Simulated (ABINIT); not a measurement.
Two runs on PbIF (P4/nmm).

The structure is tetragonal, space group P4/nmm (No. 129). Conventional cell: a = 4.237 Å, b = 4.237 Å, c = 8.800 Å, α = 90.00°, β = 90.00°, γ = 90.00°. Pb has 4 F at 2.56 Å and 4 I at 3.36 Å nearest. Nearest to I lie 4 Pb at 3.36 Å. F has 4 Pb at 2.56 Å nearest. Farther neighbours and most contacts between anions are not listed.

```xyz
6
Lattice="4.2374 0.0000 0.0000 0.0000 4.2374 0.0000 0.0000 0.0000 8.8000" Properties=species:S:1:pos:R:3 pbc="T T T"
Pb    2.1187    0.0000    1.4425
Pb    0.0000    2.1187    7.3575
I     2.1187    0.0000    5.8341
I     0.0000    2.1187    2.9659
F     0.0000    0.0000    0.0000
F     2.1187    2.1187    0.0000
```

The cell and positions come from the Crystallography Open Database and are kept as given unless a step says otherwise. Spin-orbit coupling is left out unless a run names it.

The first (ABINIT, G0W0 on LDA, norm-conserving files, 2×2×1 mesh, 150 bands, screening to 106.1 eV, Godby-Needs plasmon pole) moved the gap on the mesh from 2.30 eV to 4.02 eV.

Q: What gap does the second give (ABINIT, evGW on LDA, norm-conserving files, 2×2×1 mesh, 150 bands, screening to 106.1 eV, Godby-Needs plasmon pole, carried to self-consistency)?

4.66 eV, that is +0.64 eV from the first. Updating W too weakens the screening and widens the gap further.

A denser mesh or path gives a starting gap of 1.56 eV: the GW mesh misses a band edge, so its gaps are not the fundamental one.

The 2×2×1 mesh is coarse for this cell, which bears on the long-range parts of exchange and screening.

Measured cost of this study's runs, whether or not they are used above (ABINIT, LDA, PbIF, 6 atoms, cutoff 36 Ha), on shared hosts:

| run | k-mesh | bands | screening cutoff | frequencies | hardware | runs | wall time |
| --- | --- | --- | --- | --- | --- | --- | --- |
| SCF | 4×4×2 | – | – | – | 8 MPI ranks of AMD EPYC 9B14 (Zen 4) | 1 | 48 s |
| states at fixed density | 2×2×1 | 164 | – | – | 3 MPI ranks × 2 threads of AMD EPYC 9B14 (Zen 4) | 1 | 60 s |
| screening | 2×2×1 | 150 | 3.9 Ha | plasmon pole | 8 MPI ranks of AMD EPYC 9B14 (Zen 4) | 1 | 24 s |
| G0W0 self-energy | 2×2×1 | 150 | 3.9 Ha | plasmon pole | 8 MPI ranks of AMD EPYC 9B14 (Zen 4) | 1 | 7.6 s |
| screening, one cycle | 2×2×1 | 150 | 3.9 Ha | plasmon pole | 8 MPI ranks of AMD EPYC 9B14 (Zen 4) | 6 | 7.5 to 19 s each |
| evGW self-energy, one cycle | 2×2×1 | 150 | 3.9 Ha | plasmon pole | 8 MPI ranks of AMD EPYC 9B14 (Zen 4) | 3 | 40 s each |

Each time is that of one step. Some steps read the files of earlier runs, which need not all be listed here.

[Paths, hosts, dates, memory and timing lines, banners, echoed tables and standing remarks are left out of the program output.]

[Logs are printed without paths, hosts, clocks, repeated set-up lines and the standing remarks that a program may print on its own settings, such as how far it seeks lower states.]

[Runs of the session that timed out or met a known fault of the program may be left out.]

[Hosts, paths, dates, database ids (printed as entryN), source tags and the programs' standing remarks are cut or masked in the printed files.]

[G0W0 gaps are taken among the corrected bands and points alone; a level outside them can change the order at an edge.]

[Where the unnamed code stands beside ABINIT at settings called matched, ABINIT's density can come from a denser mesh and the files from another edition; pairs whose starting gaps differed by over 0.03 eV were left out, so agreement reads better than it is.]
